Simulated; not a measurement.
# Charge state −1 of S_P-In_B in BP (F-43m), part 2 of 2

Wanted: the geometry of S_P-In_B at charge −1 in BP (F-43m), and the states that it brings. We take a cell of 54 host atoms with 1 P and 1 B taken out and 1 S and 1 In put in.

Plane-wave PAW DFT, r2SCAN; relaxation and single points of a defect supercell at fixed charge in a uniform background.

So far: Set-up; Geometry, r2SCAN.

### Step 3. Single point on the relaxed structure

Level of this step: plane-wave PAW DFT, r2SCAN; single point of a charged defect supercell on the structure relaxed with r2SCAN; PAW set soft_1.

This run also reports how far each state near the gap is spread.

qm1.point/input.yaml

```yaml
crystal:
  checkpoint: "../qm1.relax.run"
  host: checkpoint
total_charge: -1
basis:
  ecutwfc: 500
  xc_grid: 2
hamiltonian:
  xc: r2scan
  pseudopotentials: { kind: paw, paw: { folder: soft_1 } }
kpoints:
  mp_grid: { grid: [2, 2, 2], shift: [0.5, 0.5, 0.5] }
scf:
  occupations: { method: fixed }
  max_iter: 60
output:
  forces: true
  eigenvalues: true
  charged_corrections:
    epsilon: 9.31
    static_epsilon: 9.42
    defect_position: [0.291667, 0.625, 0.625]
  eigenstates: { localisation: true }
  populations: true
  band_densities: [{ bands: [v1, v1] }, { bands: [c1, c1] }]
  write_density: true
  write_potential: true
  volumetric_format: npy
  elf: true
checkpoint:
  read: "../qm1.relax.run"
  write: "../qm1.point.run"
  compress: false
  write_wavefunctions: false
  write_every: 100000
```

The run is started by

```console
> dft run input.yaml --threads 4 --pin off --max-ram 7536MiB --backend cpu --events-out ev --progress --plain --runs-dir out
```

Numbers of over 12 decimals in the logs are rounded to 6 here.

What it wrote:

```text
[...]
Warning: the atoms were moved onto the symmetric positions of the space group found under crystal.symmetry.tolerance 1.0e-5 (fractional; [...]
Warning: at least one further symmetry operation maps every atom of the structure, as the run holds it, onto an atom to within 2.61e-5 (fractional), and is not used: no operation is sought that the atoms, as the run holds them, miss by more than 2.00e-5, [...]
Warning: checkpoint.read: the run can stay near the saved state's solution: 17 site(s) moved relative to the saved geometry (max |Δs| = 2.577e-6 fractional); [...]
crystal.checkpoint: the structure is that of <dir>, a `relax` run, at its step 6: its result, under r2scan at a charge of -1 e; 54 atoms read, 0 with a starting moment; crystal.structure_sha256 for this input is
[...]
Crystal: 54 atoms, lattice volume = 630.129 Å³
Basis set: ecut = 500 eV, 16049 PW (Γ), exchange–correlation on 144×144×144 points (8 copies of the dense FFT grid, shifted against one another)
Bands: 168, of which v1, the nominal top of the filled ones, is band 114 counted from 1 (113 counted from 0)
Symmetry: 2 space group operations
[...]
k-points: 3 of 8 (time reversal used)
[...]
SCF iter   1: F=—  HF=-30334.970135 eV  |F-HF|=—  |Δ(HF+E_count)|=         —  Δρ=2.62e-6  dr2=4.65e-8  dr2_τ=1.66e-8  ethr=1.71e-7  ⟨swp⟩=5.7  Hψ=3486  notcnv=0  defer=156
eigensolver tolerance schedule: the retry pair's looser diagonalisation over-reported the residual by 8368.87 of it (diagonalisation noise at 0.85 of the residual, at the tolerance the schedule requests for it); [...]
[...]
SCF iter   2: F=—  HF=-30334.969914 eV  |F-HF|=—  |Δ(HF+E_count)|=   2.21e-4  Δρ=1.70e-6  dr2=1.62e-8  dr2_τ=4.65e-10  ethr=2.04e-11  ⟨swp⟩=29.0  Hψ=6162  notcnv=0
SCF iter   3: F=-30334.969914 eV  HF=-30334.969914 eV  |F-HF|=1.30e-9  |Δ(HF+E_count)|=   3.54e-9  Δρ=8.14e-7  dr2=3.64e-9  dr2_τ=6.08e-11  ethr=7.12e-12  ⟨swp⟩=7.7  Hψ=2759  notcnv=0
SCF 1 converged in 3 iterations: F = -30334.969914 eV  dr2 = 3.64e-9
[...]
SCF converged after 3 iterations
Free energy (F): -30334.969914 eV
[...]
Internal energy: -30334.969914 eV  (E = F + TS)
E sigma→0 (E₀):  -30334.969914 eV
Fermi energy:    11.216003 eV
[...]
--- Forces (eV/Å), atoms counted from 1 ---
  atom   1  B      0.00037911    -0.00046075    -0.00046075
  atom   2  P     -0.00157670    -0.00025890    -0.00025890
  [... 7 atoms left out ...]
  atom  10  S      0.00711771     0.00810197     0.00810197
  [... 1 atom left out ...]
  atom  12  P     -0.00026660    -0.00014874    -0.00087547
  [... 3 atoms left out ...]
  atom  16  P     -0.00026660    -0.00087547    -0.00014874
  atom  17  B      0.00220910    -0.00657561    -0.00657561
  [... 4 atoms left out ...]
  atom  22  P      0.00026863    -0.00033067     0.00252584
  [... 3 atoms left out ...]
  atom  26  P      0.00026863     0.00252584    -0.00033067
  [... 1 atom left out ...]
  atom  28  P     -0.00184206     0.00007080     0.00007080
  atom  29  B     -0.00539390     0.00310383    -0.00585992
  [... 3 atoms left out ...]
  atom  33  B     -0.00539390    -0.00585992     0.00310383
  [... 1 atom left out ...]
  atom  35  In     0.00019253     0.00042783     0.00042783
  [... 19 atoms left out ...]
  max |Σ_I F_I| component: 4.87e-3 eV/Å
--- Charged-cell corrections in eV (Makov–Payne, q = -1.000 e, ε = 9.310 of the electrons, 9.420 with the ions) ---
[...]
E_corr1          = +0.260537  (monopole, q²α_M/2εL)
  F Makov-Payne    = n/a  (the rows are of the electrons' constant alone; dft place-levels tells what screens the charge)
[...]
--- Band table (eV) ---
[...]
[... further k-points left out ...]
--- Löwdin populations: 54 sites ---
  site symbol       q [e]
     0      B      3.6577
     1      P      4.2780
  [... 7 atoms left out ...]
     9      S      5.4856
  [... 1 atom left out ...]
    11      P      4.5403
  [... 3 atoms left out ...]
    15      P      4.5403
    16      B      3.6135
  [... 4 atoms left out ...]
    21      P      4.3117
  [... 3 atoms left out ...]
    25      P      4.3117
  [... 1 atom left out ...]
    27      P      4.5403
    28      B      3.6135
  [... 3 atoms left out ...]
    32      B      3.6135
  [... 1 atom left out ...]
    34     In     12.6958
  [... 19 atoms left out ...]
  spilling = 0.009355 (of n_electrons = 228.000000)
--- Band densities, each state counted as filled ---
  window                                       electrons  max residual (eV)  cut levels
  bands: [v1, v1]                               2.000000             3.1e-9           0
  bands: [c1, c1]                               2.000000             1.9e-4           1
```

Wall time 40 s (4 threads of Arm Neoverse V1, shared host); peak memory 2.3 GiB.

States next to the filling edge at the first k-point, on the run's own zero (eigenstates.tsv). The participation number counts the atoms that a state is spread over, of 54; bands count from 0.

```csv
spin,band,energy (eV),occupation,participation,largest share on,share
both,108,8.682,2.00,49.4,S10,0.04
both,109,8.775,2.00,38.1,P28,0.07
both,110,8.775,2.00,38.1,P12,0.05
both,111,9.714,2.00,21.8,P28,0.13
both,112,9.714,2.00,21.8,P12,0.10
both,113,11.148,2.00,35.4,S10,0.06
both,114,11.416,0.00,52.4,S10,0.03
both,115,11.416,0.00,52.4,S10,0.03
both,116,11.557,0.00,43.1,S10,0.05
both,117,11.699,0.00,48.1,P6,0.03
both,118,11.699,0.00,48.1,P22,0.03
```

Under r2SCAN at the first k-point of a 2×2×2 shifted mesh, the highest filled state is spread over 35 of 54 atoms, and the lowest empty one, 0.27 eV above it, is spread over 52 of 54 atoms.

Valence electrons by atom (Löwdin), nearest atoms first, with the excess over far atoms of the same element, which can also hold differences between inequivalent host sites (the log counts sites from 0):

```csv
atom,distance from the centre (Å),electrons,excess
In35,1.00,12.696,-
S10,1.33,5.486,-
B33,2.54,3.614,-0.044
B29,2.54,3.614,-0.044
B17,2.55,3.614,-0.044
P28,2.77,4.540,0.236
P16,2.78,4.540,0.236
P12,2.79,4.540,0.236
```

Smooth density of the highest filled band in the ac plane at fractional y = 0.625, through the centre, with atoms of P and S and B and In within 0.45 Å of it.

Values in units of 1e-2 Å⁻³, 13 rows by 16 columns, each cell a mean:
```
0.2 0.2 0.2 0.2 0.3 0.2 0.1 0.2 0.1 0.1 0.2 0.4 0.4 0.2 0.2 0.1
0.2 0.2 0.2 0.1 0.1 0.1 0.1 0.3 0.6 0.3 0.1 0.1 0.2 0.6 0.6 0.1
0.6 0.4 0.1 0.1 0.3 0.3 0.2 0.2 0.3 0.2 0.2 0.3 0.3 0.4 0.5 0.2
1.7 1.3 0.2 0.2 0.4 0.4 0.4 0.2 0.1 0.1 0.2 0.5 0.4 0.3 0.3 0.3
1.3 1.6 0.3 0.7 0.9 0.3 0.4 0.4 0.1 0.1 0.2 0.2 0.2 0.2 0.1 0.2
0.2 0.3 0.6 1.1 1.4 0.6 0.3 0.2 0.1 0.2 0.3 0.2 0.2 0.5 0.3 0.2
0.2 0.3 0.7 0.9 0.3 0.3 0.2 0.1 0.1 0.2 0.2 0.2 0.2 0.4 0.5 0.2
0.4 0.4 0.3 0.2 0.7 2.0 1.2 0.5 0.2 0.2 0.2 0.2 0.1 0.1 0.1 0.2
0.3 0.3 0.2 0.1 0.4 1.1 1.1 0.5 0.3 0.1 0.2 0.2 0.2 0.1 0.1 0.1
0.1 0.1 0.3 0.3 0.2 0.2 0.3 0.3 0.4 0.2 0.1 0.1 0.1 0.1 0.2 0.2
0.1 0.1 0.4 0.6 0.2 0.2 0.3 0.5 0.7 0.3 0.2 0.1 0.1 0.1 0.2 0.1
0.2 0.1 0.2 0.2 0.1 0.3 0.4 0.3 0.2 0.2 0.7 0.7 0.3 0.1 0.1 0.2
0.2 0.2 0.2 0.2 0.2 0.3 0.4 0.3 0.1 0.1 0.7 1.5 0.8 0.2 0.1 0.2
```
Columns run along a (9.6 Å), rows up along c (9.6 Å). Atoms in or near the plane, at fractional coordinates: P at (0.25, 0.25), S at (0.23, 0.57), P at (0.23, 0.96), B at (0.99, 0.01), B at (0.00, 0.33), B at (0.99, 0.67), P at (0.58, 0.25), P at (0.62, 0.57), P at (0.58, 0.92), B at (0.33, 0.01), B at (0.33, 0.32), In at (0.33, 0.67), P at (0.91, 0.25), P at (0.92, 0.58) and more.

Smooth density of the lowest empty band in the ac plane at fractional y = 0.625, through the centre, with atoms of P and S and B and In within 0.45 Å of it.

Values in units of 1e-2 Å⁻³, 13 rows by 16 columns, each cell a mean:
```
0.4 0.4 0.2 0.2 0.3 0.5 0.3 0.1 0.3 0.4 0.3 0.2 0.2 0.4 0.3 0.4
0.4 0.2 0.1 0.1 0.2 0.3 0.2 0.1 0.3 0.4 0.3 0.2 0.3 0.9 0.8 0.6
0.7 0.5 0.4 0.4 0.2 0.1 0.1 0.1 0.1 0.1 0.1 0.1 0.3 0.7 1.0 0.3
1.3 0.9 0.3 0.4 0.5 0.2 0.2 0.1 0.2 0.3 0.4 0.4 0.3 0.4 0.8 0.9
1.4 0.8 0.5 0.7 0.3 0.4 0.2 0.2 0.2 0.4 0.4 0.4 0.5 0.3 0.2 0.7
0.9 0.5 1.2 2.8 1.5 0.3 0.5 0.4 0.1 0.2 0.2 0.3 0.3 0.5 0.4 0.8
0.5 0.4 0.6 1.5 1.1 0.3 0.4 0.4 0.1 0.2 0.2 0.5 0.5 0.4 0.3 0.4
0.4 0.3 0.4 0.5 0.7 1.1 0.9 0.6 0.2 0.3 0.4 0.2 0.4 0.5 0.4 0.5
0.8 0.4 0.5 0.9 1.0 1.3 1.0 0.6 0.6 0.3 0.6 0.6 0.2 0.5 0.6 0.6
0.5 0.4 0.3 0.5 0.4 0.6 1.0 0.6 0.7 0.4 0.3 0.5 0.4 0.2 0.4 0.6
0.6 0.4 0.3 0.4 0.4 0.2 0.5 0.8 1.1 0.6 0.4 0.2 0.2 0.2 0.2 0.4
0.2 0.4 0.5 0.3 0.4 0.4 0.2 0.3 0.3 0.2 0.3 0.5 0.3 0.2 0.4 0.4
0.5 0.2 0.4 0.4 0.2 0.5 0.4 0.1 0.2 0.2 0.4 0.8 0.5 0.3 0.3 0.7
```
Columns run along a (9.6 Å), rows up along c (9.6 Å). Atoms in or near the plane, at fractional coordinates: P at (0.25, 0.25), S at (0.23, 0.57), P at (0.23, 0.96), B at (0.99, 0.01), B at (0.00, 0.33), B at (0.99, 0.67), P at (0.58, 0.25), P at (0.62, 0.57), P at (0.58, 0.92), B at (0.33, 0.01), B at (0.33, 0.32), In at (0.33, 0.67), P at (0.91, 0.25), P at (0.92, 0.58) and more.

Valence density in the ac plane at fractional y = 0.625, through the centre, with atoms of P and S and B and In within 0.45 Å of it. It is the smooth field of the valence electrons, not physical close to the nuclei.

Ten steps, logarithmic in the rise over the least value, from '_' (0.1 e/Å³) to '@' (6.7 e/Å³), each cell a mean:
```
++++++++++==++++++++==++++++++++++++++++++++++==++++++
========++====++++======++++====++++======++++====++++
==--::--====++++==--::::--====--======--::--==========
==::....::--==++==--::....::==++++++==::....::==++++++
==::______::====++==::____..::==++++==::..__..--==++++
==--..____::==**##**==::____..--==++==--::....::--==++
++==--::..::==##@@@@%%++::::::--==++++====--::::--==++
========----==**%%@@@@##==------==++==++++========++++
++==++++++++++++**%%@@##++======++++++++++++++++++++++
======++******++==++****==++++++++++++====++++====++++
==----==++++++**++--------==++++====++==----========++
==::..::==++****++--::....::--==++++====::..--==++++++
==::....::==++++++--::______::==++++++==::....::==++++
==--::....::==++++==--..____..--==++++==--....::--==++
++==--::::::--========--::::::--==++++====--::::--==++
==++++==========++==++============++==++++==========++
++==++++++==++++++++++++++++==++++++++++++++++==++++++
======++++====++++++====++++====++++======++++====++++
==--::--========++==------========++==------==========
==::....::==++++++==::....--==++++++==::....--==++++++
==::..__..--==++++==--..__..::==++++==::..__..--==++++
++--::::::::--==++++--::..__..--==++==--::____::--++++
++====------====++++==--::::::--==++++==--::::::--==++
==++++++++==++++++==++++==========++==++++========++++
```
Columns run along a (9.6 Å), rows up along c (9.6 Å). Atoms in or near the plane, at fractional coordinates: P at (0.25, 0.25), S at (0.23, 0.57), P at (0.23, 0.96), B at (0.99, 0.01), B at (0.00, 0.33), B at (0.99, 0.67), P at (0.58, 0.25), P at (0.62, 0.57), P at (0.58, 0.92), B at (0.33, 0.01), B at (0.33, 0.32), In at (0.33, 0.67), P at (0.91, 0.25), P at (0.92, 0.58) and more.

From the caveats of place-levels on the r2SCAN run of this state at a 2×2×2 shifted mesh, each cut to its opening words:

- charge −1: it parts from the run at its places by a charge that spreads by about 2.8 Å along one vector (1.4 Å or more is wide), by its potential at epsilon 9.31, taken [...]
- charge −1: a band-filling correction moves a carrier to the host's band edge, which changes its energy by -0.288 eV
- charge −1: the far atoms show a dipole or second moment of the defect's charge, for which the correction takes or leaves out 0.082 eV: further moments aren't read, and [...]

### Step 4. What came out

```yaml
charge: −1
total_moment: none, the run has no spin polarisation
energy_gained_in_the_first_finished_relaxation_of_this_state_as_set_up: 9.44 eV, from the randomly displaced start
largest_displacement_from_the_ideal_sites: 0.35 Å
atoms_nearest_to_the_centre: In 1.00, S 1.33, B 2.54, B 2.54, B 2.55, P 2.77, P 2.78, P 2.79 Å
highest_filled_state_at_the_first_k_point: spread over 35 of 54 atoms
lowest_empty_state_at_the_first_k_point: 0.27 eV above it, spread over 52 of 54 atoms
```

In words: At charge −1 the cell relaxes by 9.44 eV from its start (a figure that depends in part on that start) in its first finished relaxation; after the last one (r2SCAN) atoms stand up to 0.35 Å from the ideal sites; at the first k-point the highest filled state is spread over 35 of 54 atoms and the lowest empty one lies 0.27 eV above it. place-levels (r2SCAN) holds charge −1 at 0 μB (lowest) and 2 μB (0.51 eV over the lowest), and puts (0/−1) at 1.45 eV (with band filling) above the valence top, with a gap of 1.41 eV. The energy fell by 9.435 eV from the randomly displaced start; against the sites as typed, S10 ends farthest off, by 0.35 Å, once the mean shift is taken out. Against a neutral run at the same places, place-levels reads the difference in charge as wide (2.82 Å where it is widest against the cell, wide from 1.36 Å); the carrier so read can be that of either run. Under r2SCAN at a 2×2×2 shifted mesh, the place-levels run that reads this state adds a band-filling term of -0.29 eV, which it does where it finds carriers beyond a band edge of the host. Keep in mind: r2SCAN makes the gap too small and tends to spread out bound carriers; spin–orbit coupling, which can matter with heavy atoms, is left out.

[Logs are printed without paths, hosts, clocks, repeated set-up lines and the standing remarks that a program may print on its own settings, such as how far it seeks lower states.]

[Hosts, paths, dates, database ids (printed as entryN), source tags and the programs' standing remarks are cut or masked in the printed files.]

[A defect's name tells the site on which it was built; relaxed atoms can leave that site.]

[For some hosts the program warned that the k-mesh of the response run may be too coarse for force constants and the static dielectric constant; such warnings are not shown here.]
